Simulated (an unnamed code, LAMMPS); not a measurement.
# Molecular dynamics of glassy 77SiO2-6SrO-3MgO-10CaO-3Fe2O3 (mol %) (89 atoms)

How do the atoms of glassy 77SiO2-6SrO-3MgO-10CaO-3Fe2O3 (mol %) (89 atoms) move, and what local order do they keep?

Program: the unnamed code. Level of theory: Kohn-Sham DFT, PBE, PAW (set soft_2), plane waves. Results are calculated unless marked as measured.

Report form: the programs' logs are mostly left out.

## 1. Set-up

The cell holds 89 atoms: 24 Si, 2 Sr, 1 Mg, 3 Ca, 2 Fe and 57 O. Cell: a = 10.523 Å, b = 10.523 Å, c = 10.523 Å, α = 90.0°, β = 90.0°, γ = 90.0°. 89 atoms (24 Si, 2 Sr, 1 Mg, 3 Ca, 2 Fe, 57 O) placed at random at 2.58 g/cm³, melted at 4000 K for 10 ps at fixed volume with the Morse and Coulomb pair potential with partial charges (Pedone, Malavasi, Menziani, Cormack and Segre, J. Phys. Chem. B 110, 11780 (2006)). Quenched from 4000 K to 300 K at 100 K/ps and fixed volume, held 10 ps at zero pressure, then minimised at fixed cell.

Limits known from the start: The quench rate of 100 K/ps is many orders above laboratory rates, so the cell is likely richer in defects and strain than a real sample. The starting topology of bonds comes from the classical model, and needn't be the one that DFT or experiment would give. Without a Hubbard term or exact exchange, open shells on Fe are likely too delocalised. Sampling is at Γ alone, for a cell whose shortest periodic width is 11 Å.

## 2. The classical run that made the cell

A classical potential supplies the starting structure, since it reaches far longer times than DFT.

This step: classical MD, Morse and Coulomb pair potential with partial charges (Pedone, Malavasi, Menziani, Cormack and Segre, J. Phys. Chem. B 110, 11780 (2006)) (LAMMPS 22 Jul 2025 - Update 4).

in.lmp

```
# melt-quench of Si24Sr2Mg1Ca3Fe2O57
units metal
atom_style charge
boundary p p p
region box block 0 10.9068 0 10.9068 0 10.9068
create_box 6 box
mass 1 28.0850   # Si
mass 2 87.6200   # Sr
mass 3 24.3050   # Mg
mass 4 40.0780   # Ca
mass 5 55.8450   # Fe
mass 6 15.9990   # O
create_atoms 1 random 24 816044 NULL overlap 1.5 maxtry 2000
create_atoms 2 random 2 816051 NULL overlap 1.5 maxtry 2000
create_atoms 3 random 1 816058 NULL overlap 1.5 maxtry 2000
create_atoms 4 random 3 816065 NULL overlap 1.5 maxtry 2000
create_atoms 5 random 2 816072 NULL overlap 1.5 maxtry 2000
create_atoms 6 random 57 816079 NULL overlap 1.5 maxtry 2000
pair_style hybrid/overlay pedone 5.5 coul/long 8.0
pair_coeff * * coul/long
pair_coeff 1 6 pedone 0.340554 2.006700 2.100000 1   # Si-O
pair_coeff 2 6 pedone 0.019623 1.886000 3.328330 3   # Sr-O
pair_coeff 3 6 pedone 0.038908 2.281000 2.586153 5   # Mg-O
pair_coeff 4 6 pedone 0.030211 2.241334 2.923245 5   # Ca-O
pair_coeff 5 6 pedone 0.418981 1.620376 2.382183 2   # Fe-O
pair_coeff 6 6 pedone 0.042395 1.379316 3.618701 22   # O-O
set type 1 charge 2.4
set type 2 charge 1.2
set type 3 charge 1.2
set type 4 charge 1.2
set type 5 charge 1.8
set type 6 charge -1.2
kspace_style pppm 1.0e-4
neigh_modify delay 0 every 1 check yes
# [... 22 lines left out ...]
thermo 1666
fix md all npt temp 300 300 0.2 iso 0 0 2
run 5000 post no
unfix md
thermo 100
min_style cg
minimize 0 1e-3 2000 20000
write_dump all custom glass.dump id type xs ys zs modify sort id
```

On the command line:

```
$ lmp -in in.lmp -log none -nocite
```

## 3. Single point at the start

A single point comes first, to see the forces before anything moves.

input.yaml

```yaml
crystal:
  lattice:
    - [10.5227, 0.0, 0.0]
    - [0.0, 10.5227, 0.0]
    - [0.0, 0.0, 10.5227]
  atoms:
    - { symbol: Si, position: [0.72651, 0.55933, 0.64587] }
    - { symbol: Si, position: [0.95708, 0.93359, 0.24512] }
    - { symbol: Si, position: [0.20732, 0.89777, 0.9034] }
    - { symbol: Si, position: [0.31767, 0.89981, 0.62277] }
    - { symbol: Si, position: [0.8529, 0.16306, 0.139] }
    - { symbol: Si, position: [0.30904, 0.47608, 0.78032] }
    - { symbol: Si, position: [0.48633, 0.6878, 0.71961] }
    - { symbol: Si, position: [0.07244, 0.74152, 0.57569] }
[... 77 atom lines left out ...]
    - { symbol: O, position: [0.97219, 0.84339, 0.6409] }
    - { symbol: O, position: [0.85146, 0.91389, 0.35006] }
    - { symbol: O, position: [0.95799, 0.09184, 0.22441] }
    - { symbol: O, position: [0.5163, 0.09165, 0.35713] }
magnetization:
  spin_polarized: true
kpoints:
  mp_grid: { grid: [1, 1, 1] }
hamiltonian:
  xc: pbe
scf:
  occupations: { method: fermi_dirac, width: 0.025 }
  lower_state_search: "off"
output:
  forces: true
```

On the command line:

```
$ dft run input.yaml --threads 4 --pin off --max-ram 8192MiB --backend cpu --events-out ev --progress --plain --runs-dir out
```

Elapsed: 46 s, on 4 threads of Arm Neoverse V2, shared host; peak memory 2.5 GiB; 2.8 min of CPU time.

The run gave:

```yaml
free_energy: -71113.7897 eV
free_energy_per_atom: -799.0313 eV/atom
scf_cycles: 24
r_m_s_force_component: 0.9298 eV/Å
longest_force: 3.166 eV/Å
fermi_energy: 5.435 eV
absolute_moment: 9.966 μB
```

The r.m.s. force component of 0.93 eV/Å sets the starting point.

Length of the force by element:

```
element  coordination  atoms  mean length of the force (eV/Å)  spread  least   most
     Ca           all      3                             1.06   0.398  0.639   1.60
     Fe           all      2                             0.98   0.127  0.853   1.11
     Mg           all      1                            0.856       0  0.856  0.856
      O           all     57                             1.52   0.629  0.351   3.17
     Si           all     24                             1.54   0.712  0.215   2.79
     Sr           all      2                            0.744   0.155  0.589  0.899
```

## 4. Dynamics started at 600 K

A Nosé–Hoover thermostat steers the temperature while disturbing the dynamics little. The time step is 1.0 fs.

Changes to input.yaml since step 3:

```diff
@@ -18 +18,8 @@
   forces: true
+md:
+  timestep: 1.0
+  n_steps: 60
+  ensemble: nvt_nose_hoover
+  temperature: 600
+  initial_velocities: maxwell_boltzmann
+  seed: 6457
```

Wall time 20 min (4 threads); peak memory 2.5 GiB; 78 min of CPU time.

The program notes that it switched symmetry off.

The trajectory, sampled:

```
time (fs)  T (K)  potential (meV/atom)  conserved (meV/atom)
      0.0    600                   0.0                  0.00
      4.0    571                   3.7                  0.05
      8.0    550                   6.5                  0.07
     12.0    562                   4.9                  0.03
     16.0    541                   7.6                  0.04
     20.0    492                  14.0                  0.06
     24.0    448                  19.7                  0.06
     28.0    421                  23.3                  0.06
     32.0    410                  24.9                  0.06
     36.0    417                  24.2                  0.07
     40.0    460                  19.0                  0.05
     44.0    502                  14.0                  0.03
     48.0    513                  13.1                  0.04
     52.0    505                  14.5                  0.05
     56.0    488                  17.3                  0.06
     60.0    478                  19.1                  0.05
```

Mean square displacement from the first frame to the last: Si 0.023 Å², Sr 0.040 Å², Mg 0.062 Å², Ca 0.048 Å², Fe 0.064 Å², O 0.048 Å².

Mean square displacement against time lag:

```
time lag (fs)  Ca (Å²)  Fe (Å²)  Mg (Å²)   O (Å²)  Si (Å²)  Sr (Å²)
          1.0   2.5e-5   2.5e-5   8.3e-5   7.4e-5   4.6e-5   1.6e-5
          2.0   9.9e-5   1.0e-4   3.3e-4   2.9e-4   1.8e-4   6.4e-5
          3.0   2.2e-4   2.3e-4   7.3e-4   6.6e-4   4.1e-4   1.4e-4
          4.0   3.9e-4   4.1e-4  0.00129  0.00116   7.2e-4   2.5e-4
          5.0   6.1e-4   6.3e-4  0.00199  0.00179  0.00111   3.9e-4
          7.0  0.00119  0.00124  0.00380  0.00342  0.00211   7.7e-4
          8.0  0.00155  0.00162  0.00489  0.00440  0.00270  0.00100
          9.0  0.00195  0.00205  0.00609  0.00547  0.00335  0.00126
         10.0  0.00240  0.00252  0.00739  0.00661  0.00405  0.00156
         11.0  0.00289  0.00305  0.00878  0.00783  0.00478  0.00188
         13.0  0.00399  0.00423   0.0118   0.0104  0.00633  0.00260
         14.0  0.00459  0.00489   0.0133   0.0117  0.00713  0.00301
         15.0  0.00523  0.00560   0.0150   0.0131  0.00794  0.00344
         16.0  0.00591  0.00635   0.0166   0.0144  0.00876  0.00390
         17.0  0.00661  0.00714   0.0182   0.0157  0.00957  0.00438
         19.0  0.00811  0.00883   0.0216   0.0182   0.0112  0.00543
         20.0  0.00890  0.00974   0.0232   0.0195   0.0119  0.00599
         21.0  0.00971   0.0107   0.0248   0.0206   0.0127  0.00658
         22.0   0.0105   0.0117   0.0264   0.0217   0.0134  0.00718
         23.0   0.0114   0.0127   0.0279   0.0228   0.0141  0.00781
         25.0   0.0132   0.0148   0.0308   0.0247   0.0154  0.00914
         26.0   0.0141   0.0159   0.0322   0.0255   0.0160  0.00983
         27.0   0.0150   0.0170   0.0335   0.0264   0.0165   0.0105
         28.0   0.0159   0.0181   0.0347   0.0271   0.0170   0.0113
         30.0   0.0179   0.0205   0.0370   0.0285   0.0180   0.0128
```

Over the second half of 60 fs the temperature averages 471 K, rising from about 412 to 486 K (means over the first and last quarter of that half). The conserved energy stays within 0.075 meV/atom, peak to peak. From first frame to last Fe has the largest mean square displacement, 0.064 Å² at the end; the farthest move is 0.43 Å. The mean temperature of 471 K lies well off the 600 K of the input, so the thermostat hasn't yet brought the run to equilibrium. The run spans 0.06 ps, too short for its means to be equilibrium values.

## 5. Distances and neighbours late in the run

The g(r) is a mean over the second half.

Density 2.88 g/cm³, 13.09 Å³ an atom.

Mean of 17 frames. Pair distribution functions g(r), in bins of 0.2 Å:

```
r (Å)  total   O-O  O-Si  O-Ca  O-Fe  O-Sr  O-Mg
 1.40   0.01  0.00  0.04  0.00  0.00  0.00  0.00
 1.60   3.17  0.00  9.18  0.00  0.00  0.00  0.00
 1.80   1.00  0.00  2.68  0.00  2.08  0.00  1.23
 2.00   0.26  0.00  0.03  0.18  5.16  0.00  6.21
 2.20   0.14  0.02  0.01  1.42  1.75  0.00  0.82
 2.40   0.47  0.47  0.05  3.29  1.56  2.57  0.00
 2.60   1.51  3.32  0.02  1.73  0.42  1.24  1.19
 2.80   1.36  2.64  0.32  0.65  0.16  1.53  0.00
 3.00   1.04  1.25  0.38  1.87  0.00  0.17  0.74
 3.20   0.84  0.81  0.47  0.62  0.32  0.61  0.94
 3.40   0.82  0.71  0.92  0.52  0.70  1.33  0.20
 3.60   0.99  0.66  1.31  0.58  1.04  1.21  1.78
 3.80   0.94  0.47  1.48  0.66  1.41  1.00  1.07
 4.00   1.13  0.62  1.79  0.95  1.16  1.52  1.53
 4.20   1.17  0.70  1.69  0.97  1.64  1.11  0.71
 4.40   1.06  0.93  1.18  1.10  1.33  1.37  2.29
 4.60   0.91  1.08  0.71  1.38  0.88  0.34  0.99
 4.80   1.02  1.25  0.64  1.33  1.40  1.58  0.99
 5.00   1.08  1.43  0.60  1.14  0.77  1.83  0.73
 5.20   1.01  1.35  0.69  0.93  0.69  0.67  0.89
```

(Part 1 of 2 ends here.)

[Logs are printed without paths, hosts, clocks, repeated set-up lines and the standing remarks that a program may print on its own settings, such as how far it seeks lower states.]

[Hosts, paths, dates, database ids (printed as entryN), source tags and the programs' standing remarks are cut or masked in the printed files.]
